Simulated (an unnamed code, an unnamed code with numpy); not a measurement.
**HfO2: deformation potentials from strained cells**

What does a small strain do to the gap and valleys of HfO2? The cell was relaxed beforehand at this level; its volume lies 2.5 % under that of the starting entry.

Main program and level: unnamed code; DFT PBEsol, scalar-relativistic, plane waves, PAW; PAW set soft_1.

Most raw output is cut from this account.

## (1) Set-up

Symmetry: Pnma, No. 62, orthorhombic system. Conventional cell: a = 5.527 Å, b = 3.294 Å, c = 6.454 Å, α = 90.00°, β = 90.00°, γ = 90.00°. Hf has 9 O at 2.12 to 2.53 Å nearest. O has 5 Hf at 2.17 to 2.53 Å nearest. Nearest to O lie 4 Hf at 2.12 to 2.15 Å. Farther neighbours and most contacts between anions are not listed.

Coordinates:

```cif
data_structure
_symmetry_space_group_name_H-M 'P 1'
_symmetry_Int_Tables_number 1
_cell_length_a 5.5272
_cell_length_b 3.2941
_cell_length_c 6.4543
_cell_angle_alpha 90.000
_cell_angle_beta 90.000
_cell_angle_gamma 90.000
_cell_volume 117.51
loop_
_atom_site_label
_atom_site_type_symbol
_atom_site_fract_x
_atom_site_fract_y
_atom_site_fract_z
_atom_site_occupancy
Hf1 Hf 0.75314 0.25000 0.11126 1
Hf2 Hf 0.24686 0.75000 0.88874 1
Hf3 Hf 0.25314 0.25000 0.38874 1
Hf4 Hf 0.74686 0.75000 0.61126 1
O5 O 0.97647 0.75000 0.33947 1
O6 O 0.02353 0.25000 0.66053 1
O7 O 0.47647 0.75000 0.16053 1
O8 O 0.52353 0.25000 0.83947 1
O9 O 0.85965 0.75000 0.92541 1
O10 O 0.14035 0.25000 0.07459 1
O11 O 0.35965 0.75000 0.57459 1
O12 O 0.64035 0.25000 0.42541 1
```

## (2) Tighter thresholds

The runs that follow take small differences, which need a base closer to rest than an ordinary relaxation gives.

File input.yaml:

```yaml
crystal:
  lattice:
    - [5.5271662222, 0.0, 0.0]
    - [0.0, 3.2941286105, 0.0]
    - [0.0, 0.0, 6.4542930189]
  atoms:
    - { symbol: Hf, position: [0.7531362792, 0.25, 0.1112609399] }
    - { symbol: Hf, position: [0.2468637208, 0.75, 0.8887390601] }
    - { symbol: Hf, position: [0.2531362792, 0.25, 0.3887390601] }
    - { symbol: Hf, position: [0.7468637208, 0.75, 0.6112609399] }
    - { symbol: O, position: [0.9764676124, 0.75, 0.3394729523] }
    - { symbol: O, position: [0.0235323876, 0.25, 0.6605270477] }
    - { symbol: O, position: [0.4764676124, 0.75, 0.1605270477] }
    - { symbol: O, position: [0.5235323876, 0.25, 0.8394729523] }
    - { symbol: O, position: [0.8596520611, 0.75, 0.9254107662] }
    - { symbol: O, position: [0.1403479389, 0.25, 0.0745892338] }
    - { symbol: O, position: [0.3596520611, 0.75, 0.5745892338] }
    - { symbol: O, position: [0.6403479389, 0.25, 0.4254107662] }
kpoints:
  mp_grid: { grid: [4, 6, 4] }
hamiltonian:
  xc: pbesol
  pseudopotentials: { kind: paw, paw: { folder: soft_1 }, xc_functional: pbe }
scf:
  occupations: { method: fixed }
output:
  forces: true
  stress: true
  eigenvalues: true
basis:
  ecutwfc: 600.0
relax:
  adjacent_minimum: "off"
  f_tol: 0.001
  max_steps: 60
  cell: { stress_tol: 0.01 }
```

On the command line:

```sh
dft run input.yaml --threads 8 --pin off --max-ram 16384MiB --backend cpu --events-out ev --progress --plain --runs-dir out
```

Wall time 21 s (8 threads of Arm Neoverse V1, shared host); peak memory 1.3 GiB.

Little changed from the start: no atom moved by 0.005 Å and no cell edge by 0.1 %.

A gap read on the k-mesh alone can miss the band edges.

This step gave:

```yaml
free_energy: -66903.2169 eV
pressure: 4.21e-4 GPa
energy_per_atom: -5575.2681 eV
volume_per_atom: 9.793 Å³/atom
vbm_k: 0, 0, 0
cbm_k: 0, 0, 0
gap_on_the_ground_state_mesh: 3.295 eV
direct_gap_on_the_ground_state_mesh: 3.295 eV
```

## (3) Effective masses

The curvature is taken from levels at small steps around each extremum, in 13 directions and at two step lengths.

File input.yaml:

```yaml
crystal:
  lattice:
    - [5.5270871694, 0.0, 0.0]
    - [0.0, 3.2941392405, 0.0]
    - [0.0, 0.0, 6.4543310419]
  atoms:
    - { symbol: Hf, position: [0.7531328014, 0.25, 0.1112679985] }
    - { symbol: Hf, position: [0.2468671986, 0.75, 0.8887320015] }
    - { symbol: Hf, position: [0.2531328014, 0.25, 0.3887320015] }
    - { symbol: Hf, position: [0.7468671986, 0.75, 0.6112679985] }
    - { symbol: O, position: [0.9764643549, 0.75, 0.3394752022] }
    - { symbol: O, position: [0.0235356451, 0.25, 0.6605247978] }
    - { symbol: O, position: [0.4764643549, 0.75, 0.1605247978] }
    - { symbol: O, position: [0.5235356451, 0.25, 0.8394752022] }
    - { symbol: O, position: [0.8596525539, 0.75, 0.9254111922] }
    - { symbol: O, position: [0.1403474461, 0.25, 0.0745888078] }
    - { symbol: O, position: [0.3596525539, 0.75, 0.5745888078] }
    - { symbol: O, position: [0.6403474461, 0.25, 0.4254111922] }
kpoints:
  mp_grid: { grid: [4, 6, 4] }
hamiltonian:
  xc: pbesol
  pseudopotentials: { kind: paw, paw: { folder: soft_1 }, xc_functional: pbe }
scf:
  occupations: { method: gaussian, width: 0.01 }
  n_extra_bands: 18
output:
  eigenvalues: true
  eigenstates:
    kpoints:
      - [0.0, 0.0, 0.0]
      - [0.007037306, 0.0, 0.0]
      - [0.0, 0.004194228, 0.0]
      - [0.0, 0.0, 0.00821791]
      - [0.004976127, 0.002965767, 0.0]
      - [0.004976127, -0.002965767, 0.0]
      - [0.004976127, 0.0, 0.00581094]
      - [0.004976127, 0.0, -0.00581094]
      [... 98 more points cut here ...]
basis:
  ecutwfc: 600.0
checkpoint:
  read: start.run
  write: ck
  compress: false
  write_wavefunctions: false
  write_every: 100000
```

It took 20 s on 8 threads; peak memory 1.5 GiB; 2.5 min of CPU time.

This step gave:

```yaml
gap: 3.295 eV
least_direct_gap_at_the_extrema: 3.295 eV
```

Principal masses from central differences at 0.008 and 0.03 1/Å; none where several bands meet, where no mass tensor could be fitted or where the gap at the point is too small for a parabola. Band extrema:

```tsv
band	point	k1	k2	k3	valleys in the zone	degeneracy	E - E_VBM (eV)	direct gap there (eV)	m1 (m_e)	m2 (m_e)	m3 (m_e)	DOS mass of one valley (m_e)	conductivity mass (m_e)	non-parabolicity (1/eV)
conduction	Γ	0	0	0	1	1	3.295	3.295	0.593	0.678	2.21	0.961	0.83	-
valence	Γ	0	0	0	1	1	0	3.295	0.469	1.51	3.12	1.3	0.963	-
```

The refined gap is 3.295 eV, within a few meV of the value on the ground-state mesh. Spin–orbit coupling is left out, and with these heavy atoms it can move the edges and change the masses.

## (4) Strained cell: uniform, +0.5 %

Uniform scaling of the cell gives the volume potentials and the stiffness against it.

The cell differs from the one that the last finished run ended in (a 5.527 → 5.555 Å, b 3.294 → 3.311 Å, c 6.454 → 6.487 Å).

Edit input.yaml of step 3 so:

```diff
@@ -2,5 +2,5 @@
   lattice:
-    - [5.5270871694, 0.0, 0.0]
-    - [0.0, 3.2941392405, 0.0]
-    - [0.0, 0.0, 6.4543310419]
+    - [5.5547226052, 0.0, 0.0]
+    - [0.0, 3.3106099367, 0.0]
+    - [0.0, 0.0, 6.4866026971]
   atoms:
@@ -25,23 +25,15 @@
   occupations: { method: gaussian, width: 0.01 }
-  n_extra_bands: 18
+  n_extra_bands: 11
 output:
+  forces: true
+  stress: true
   eigenvalues: true
-  eigenstates:
-    kpoints:
-      - [0.0, 0.0, 0.0]
-      - [0.007037306, 0.0, 0.0]
-      - [0.0, 0.004194228, 0.0]
-      - [0.0, 0.0, 0.00821791]
-      - [0.004976127, 0.002965767, 0.0]
-      - [0.004976127, -0.002965767, 0.0]
-      - [0.004976127, 0.0, 0.00581094]
-      - [0.004976127, 0.0, -0.00581094]
-      [... 98 more points cut here ...]
+  eigenstates: { kpoints: [[0.0, 0.0, 0.0], [0.0, 0.0, 0.0]] }
+  write_potential: true
+  volumetric_format: npy
 basis:
   ecutwfc: 600.0
-checkpoint:
-  read: start.run
-  write: ck
-  compress: false
-  write_wavefunctions: false
-  write_every: 100000
+relax:
+  adjacent_minimum: "off"
+  f_tol: 0.002
+  max_steps: 30
```

Wall time 42 s (8 threads); peak memory 1.3 GiB; 5.4 min of CPU time.

Step by step:

```tsv
step	energy less that of the first step (eV)	largest force component (eV/Å)
1	0.0000	0.0761
2	-0.0014	0.0684
3	-0.0025	0.0326
4	-0.0029	0.0127
5	-0.0029	0.0053
6	-0.0029	0.0003
```

The run keeps the 8 symmetry operations that it works with, so distortions that break them were not tested.

The atoms that moved most (Å):

```tsv
atom	dx	dy	dz	length
O7	0.007	0.000	-0.008	0.011
O8	-0.007	0.000	0.008	0.011
O6	-0.007	0.000	-0.008	0.011
O5	0.007	0.000	0.008	0.011
Hf2	0.004	0.000	0.009	0.010
Hf1	-0.004	0.000	-0.009	0.010
Hf4	0.004	0.000	-0.009	0.010
Hf3	-0.004	0.000	0.009	0.010
```

The relaxed structure:

```
Hf O
1.0
     5.55472    0.00000    0.00000
     0.00000    3.31061    0.00000
     0.00000    0.00000    6.48660
Hf O
4 8
Direct
  0.75234 0.25000 0.10983
  0.24766 0.75000 0.89017
  0.25234 0.25000 0.39017
  0.74766 0.75000 0.60983
  0.97773 0.75000 0.34069
  0.02227 0.25000 0.65931
  0.47773 0.75000 0.15931
  0.52227 0.25000 0.84069
  0.86013 0.75000 0.92451
  0.13987 0.25000 0.07549
  0.36013 0.75000 0.57549
  0.63987 0.25000 0.42451
```

From the run's Fermi level; bands 1 to 76 are filled. Levels at the listed points:

```tsv
k1	k2	k3	band 74 (eV)	band 75 (eV)	band 76 (eV)	band 77 (eV)	band 78 (eV)	band 79 (eV)
0	0	0	-1.958	-1.702	-1.647	1.647	2.69	2.734
0	0	0	-1.958	-1.702	-1.647	1.647	2.69	2.734
```

The pressure is -3.68 GPa.

First to last step the energy falls by 0.003 eV; the largest move, 0.011 Å, is that of O7 and 3 other atoms alike.

## (5) Strained cell: uniform, -0.5 %

The opposite sign, so that central differences cancel the even orders.

The cell differs from the one that the last finished run ended in (a 5.555 → 5.499 Å, b 3.311 → 3.278 Å, c 6.487 → 6.422 Å).

Edit input.yaml of step 4 so:

```diff
@@ -2,5 +2,5 @@
   lattice:
-    - [5.5547226052, 0.0, 0.0]
-    - [0.0, 3.3106099367, 0.0]
-    - [0.0, 0.0, 6.4866026971]
+    - [5.4994517335, 0.0, 0.0]
+    - [0.0, 3.2776685443, 0.0]
+    - [0.0, 0.0, 6.4220593867]
   atoms:
```

Elapsed: 42 s, on 8 threads; peak memory 1.2 GiB; 5.4 min of CPU time.

The steps of the relaxation:

```tsv
step	energy less that of the first step (eV)	largest force component (eV/Å)
1	0.0000	0.0802
2	-0.0014	0.0632
3	-0.0024	0.0275
4	-0.0026	0.0097
5	-0.0026	0.0052
6	-0.0026	0.0001
```

The run keeps the 8 symmetry operations that it works with, so distortions that break them were not tested.

Final coordinates:

```xyz
12
Lattice="5.4995 0.0000 0.0000 0.0000 3.2777 0.0000 0.0000 0.0000 6.4221" Properties=species:S:1:pos:R:3 pbc="T T T"
Hf    4.1453    0.8194    0.7227
Hf    1.3542    2.4583    5.6994
Hf    1.3956    0.8194    2.4883
Hf    4.1039    2.4583    3.9337
O     5.3643    2.4583    2.1731
O     0.1352    0.8194    4.2489
O     2.6146    2.4583    1.0379
O     2.8849    0.8194    5.3842
O     4.7253    2.4583    5.9481
O     0.7742    0.8194    0.4740
O     1.9756    2.4583    3.6850
O     3.5239    0.8194    2.7371
```

From the run's Fermi level; bands 1 to 76 are filled. Levels at the listed points:

```tsv
k1	k2	k3	band 74 (eV)	band 75 (eV)	band 76 (eV)	band 77 (eV)	band 78 (eV)	band 79 (eV)
0	0	0	-1.909	-1.714	-1.648	1.648	2.777	2.82
0	0	0	-1.909	-1.714	-1.648	1.648	2.777	2.82
```

The pressure is 4.04 GPa.

From the first step to the last the energy fell by 0.003 eV, and the largest move was 0.009 Å (O5 and 3 other atoms alike).

## (6) Strained cell: along x, +0.5 %

A stretch along x gives the potentials and stresses for that axis.

The cell differs from the one that the last finished run ended in (a 5.499 → 5.555 Å, b 3.278 → 3.294 Å, c 6.422 → 6.454 Å).

Edit input.yaml of step 5 so:

```diff
@@ -2,5 +2,5 @@
   lattice:
-    - [5.4994517335, 0.0, 0.0]
-    - [0.0, 3.2776685443, 0.0]
-    - [0.0, 0.0, 6.4220593867]
+    - [5.5547226052, 0.0, 0.0]
+    - [0.0, 3.2941392405, 0.0]
+    - [0.0, 0.0, 6.4543310419]
   atoms:
```

Run time: 35 s. Hardware: 8 threads; peak memory 1.2 GiB; 4.5 min of CPU time.

No atom moved by 0.005 Å in the relaxation.

From the run's Fermi level; bands 1 to 76 are filled. Levels at the listed points:

```tsv
k1	k2	k3	band 74 (eV)	band 75 (eV)	band 76 (eV)	band 77 (eV)	band 78 (eV)	band 79 (eV)
0	0	0	-1.923	-1.691	-1.628	1.628	2.761	2.762
0	0	0	-1.923	-1.691	-1.628	1.628	2.761	2.762
```

## (7) Strained cell: along x, -0.5 %

The cell differs from the one that the last finished run ended in (a 5.555 → 5.499 Å).

Edit input.yaml of step 6 so:

```diff
@@ -2,3 +2,3 @@
   lattice:
-    - [5.5547226052, 0.0, 0.0]
+    - [5.4994517335, 0.0, 0.0]
     - [0.0, 3.2941392405, 0.0]
```

Run time: 33 s. Hardware: 8 threads; peak memory 1.2 GiB; 4.2 min of CPU time.

Hardly anything moved in the relaxation; the energy changed by under 0.2 meV an atom.

From the run's Fermi level; bands 1 to 76 are filled. Levels at the listed points:

```tsv
k1	k2	k3	band 74 (eV)	band 75 (eV)	band 76 (eV)	band 77 (eV)	band 78 (eV)	band 79 (eV)
0	0	0	-1.938	-1.723	-1.667	1.667	2.746	2.751
0	0	0	-1.938	-1.723	-1.667	1.667	2.746	2.751
```

## (8) Strained cell: along y, +0.5 %

A stretch along y gives the potentials and stresses for that axis.

The cell differs from the one that the last finished run ended in (a 5.499 → 5.527 Å, b 3.294 → 3.311 Å).

Edit input.yaml of step 7 so:

```diff
@@ -2,4 +2,4 @@
   lattice:
-    - [5.4994517335, 0.0, 0.0]
-    - [0.0, 3.2941392405, 0.0]
+    - [5.5270871694, 0.0, 0.0]
+    - [0.0, 3.3106099367, 0.0]
     - [0.0, 0.0, 6.4543310419]
```

The job ended after 35 s (8 threads; peak memory 1.2 GiB; 4.5 min of CPU time).

From the run's Fermi level; bands 1 to 76 are filled. Levels at the listed points:

```tsv
k1	k2	k3	band 74 (eV)	band 75 (eV)	band 76 (eV)	band 77 (eV)	band 78 (eV)	band 79 (eV)
0	0	0	-1.969	-1.722	-1.671	1.671	2.689	2.718
0	0	0	-1.969	-1.722	-1.671	1.671	2.689	2.718
```

## (9) Strained cell: along y, -0.5 %

The cell differs from the one that the last finished run ended in (b 3.311 → 3.278 Å).

Edit input.yaml of step 8 so:

```diff
@@ -3,3 +3,3 @@
     - [5.5270871694, 0.0, 0.0]
-    - [0.0, 3.3106099367, 0.0]
+    - [0.0, 3.2776685443, 0.0]
     - [0.0, 0.0, 6.4543310419]
```

Wall time 36 s (8 threads); peak memory 1.2 GiB.

From the run's Fermi level; bands 1 to 76 are filled. Levels at the listed points:

```tsv
k1	k2	k3	band 74 (eV)	band 75 (eV)	band 76 (eV)	band 77 (eV)	band 78 (eV)	band 79 (eV)
0	0	0	-1.892	-1.692	-1.624	1.624	2.791	2.825
0	0	0	-1.892	-1.692	-1.624	1.624	2.791	2.825
```

## (10) Strained cell: along z, +0.5 %

A stretch along z gives the potentials and stresses for that axis.

The cell differs from the one that the last finished run ended in (b 3.278 → 3.294 Å, c 6.454 → 6.487 Å).

Edit input.yaml of step 9 so:

```diff
@@ -3,4 +3,4 @@
     - [5.5270871694, 0.0, 0.0]
-    - [0.0, 3.2776685443, 0.0]
-    - [0.0, 0.0, 6.4543310419]
+    - [0.0, 3.2941392405, 0.0]
+    - [0.0, 0.0, 6.4866026971]
   atoms:
```

Run time: 36 s. Hardware: 8 threads; peak memory 1.2 GiB.

From the run's Fermi level; bands 1 to 76 are filled. Levels at the listed points:

```tsv
k1	k2	k3	band 74 (eV)	band 75 (eV)	band 76 (eV)	band 77 (eV)	band 78 (eV)	band 79 (eV)
0	0	0	-1.926	-1.702	-1.644	1.644	2.754	2.762
0	0	0	-1.926	-1.702	-1.644	1.644	2.754	2.762
```

## (11) Strained cell: along z, -0.5 %

The cell differs from the one that the last finished run ended in (c 6.487 → 6.422 Å).

Edit input.yaml of step 10 so:

```diff
@@ -4,3 +4,3 @@
     - [0.0, 3.2941392405, 0.0]
-    - [0.0, 0.0, 6.4866026971]
+    - [0.0, 0.0, 6.4220593867]
   atoms:
```

The job ended after 36 s (8 threads; peak memory 1.2 GiB; 4.6 min of CPU time).

From the run's Fermi level; bands 1 to 76 are filled. Levels at the listed points:

```tsv
k1	k2	k3	band 74 (eV)	band 75 (eV)	band 76 (eV)	band 77 (eV)	band 78 (eV)	band 79 (eV)
0	0	0	-1.938	-1.714	-1.652	1.652	2.747	2.758
0	0	0	-1.938	-1.714	-1.652	1.652	2.747	2.758
```

## (12) Deformation potentials

Levels of different cells share no zero. Differences between bands need none; single edges are taken against the potential at the nuclei and a deep semicore band.

This step: DFT PBEsol, scalar-relativistic, plane waves, PAW; PAW set soft_1 (unnamed code with numpy post-processing).

This step gave:

| Quantity | Value |
| --- | --- |
| modulus for uniform scaling (Voigt) | 257.4 GPa |
| conduction volume potential | 3.649 eV, from the deepest semicore band |
| valence volume potential | 3.737 eV, from the deepest semicore band |
| longitudinal constants | 479.8, 364.8, 426.2 GPa, along x, y and z of the run's Cartesian frame, ions relaxed |
| volume deformation potential of the gap | -0.088 eV, dE_gap/dlnV |

Central differences at +-0.005; hydro per unit volume strain; mean over a degenerate set; potential at the nuclei: smooth potential under a Gaussian of 0.2 Å, mean over atoms; neither reference gives absolute potentials; axial rows are left out, since a level close to the edge can cross it under strain. Deformation, by row:

```tsv
strain	band	point	kx (Å⁻¹)	ky (Å⁻¹)	kz (Å⁻¹)	dE/d(strain), from the electrostatic potential at the nuclei (eV)	the same from the deepest semicore band (eV)	lowest branch less the mean (eV)	highest branch less the mean (eV)
hydro	conduction	Γ	0	0	0	1.299	3.649	-	-
hydro	valence	Γ	0	0	0	1.387	3.737	-	-
```

One per cent more volume, by uniform scaling, moves the gap of 3.30 eV by -1 meV.

## (13) Results

| Property | Result |
| --- | --- |
| modulus for uniform scaling (Voigt) | 257.4 GPa |
| conduction volume potential | 3.649 eV, from the deepest semicore band |
| valence volume potential | 3.737 eV, from the deepest semicore band |
| longitudinal constants | 479.8, 364.8, 426.2 GPa, along x, y and z of the run's Cartesian frame, ions relaxed |
| volume deformation potential of the gap | -0.088 eV, dE_gap/dlnV |

In words: The gap changes by -0.09 eV per unit of uniform volume strain; no pressure coefficient is given, since the simple scheme used here fails for monoclinic and triclinic cells, for very soft cells and where levels near the edge can cross. The gap hardly moves with uniform scaling of the cell. Differences between bands need no reference. Shifts of a single edge depend on the reference, and neither one used here is absolute. Spin–orbit coupling is left out, which can shift and split bands of the heavier elements. The PAW files were made for PBE, whichever functional acts on the valence electrons.

[Launcher and loader lines and one remark on files are left out of these logs.]

[Logs are printed without paths, hosts, clocks, repeated set-up lines and the standing remarks that a program may print on its own settings, such as how far it seeks lower states.]

[Hosts, paths, dates, database ids (printed as entryN), source tags and the programs' standing remarks are cut or masked in the printed files.]
